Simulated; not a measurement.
Entries from a set of simulations; values are calculated unless marked as measured.

Ca2Si (Fm-3m): phonons and vibrational spectra. Symmetry: Fm-3m, No. 225, cubic system. The conventional cell has a = 7.002 Å, b = 7.002 Å, c = 7.002 Å, α = 90.00°, β = 90.00°, γ = 90.00°. Ca has 4 Si at 3.03 Å nearest. Nearest to Si lie 8 Ca at 3.03 Å. Farther neighbours are not listed. The calculation used DFT LDA, scalar-relativistic, plane waves, PAW, with cutoff 420 eV, 8×8×8 k-mesh, 2×2×2 q-mesh, fixed occupations in one of its runs. The space group after relaxation (within 0.01 Å) is Fm-3m and the volume per atom is 28.6 Å³. The gap on the k-mesh is 0.401 eV. The highest optical mode at the zone centre (no LO-TO term) is 228 cm⁻¹ and the top of the zone-centre spectrum with the field is 286 cm⁻¹. The lowest optical zone-centre mode is 195 cm⁻¹ and the mean high-frequency dielectric constant is 13.7. The mean static dielectric constant is 21.6 and the largest Born charge (third of the trace) is -3.86 e. The lowest mode on the q mesh (acoustic modes at Γ apart) is 79.3 cm⁻¹ and the highest frequency on the path or at a solved wavevector is 286 cm⁻¹. The zero-point energy per atom is 32.7 meV, the heat capacity at 300 K is 23.4 J/(mol atoms K) and the vibrational entropy at 300 K is 31.4 J/(mol atoms K). The Debye temperature (second moment) is 342 K and the imaginary modes on the 2×2×2 q mesh are none. It took 4 runs, 2.8 min in all on 4 threads of Arm Neoverse V2, shared host (the runs of this entry). The structure is a minimum as far as tested: no mode is imaginary at the 3 irreducible wavevectors of the 2×2×2 mesh, and the softest away from the acoustic zeros lies at 79 cm⁻¹. Without the field, the optical modes at Γ span 195 to 228 cm⁻¹. The program's warnings: phonon interpolation lacks quadrupole term. The program warns that the interpolation holds no quadrupole term, so branches close to Γ can be off in this crystal. With the macroscopic field of the longitudinal modes the top of the zone-centre spectrum lies at 286 cm⁻¹, against 228 cm⁻¹ without it. With the field response the log warns that the k mesh is coarse for the force constants too, so the frequencies may not be converged. These are harmonic frequencies at zero temperature: anharmonic shifts, linewidths and thermal expansion are left out.

[Hosts, paths, dates, database ids (printed as entryN), source tags and the programs' standing remarks are cut or masked in the printed files.]
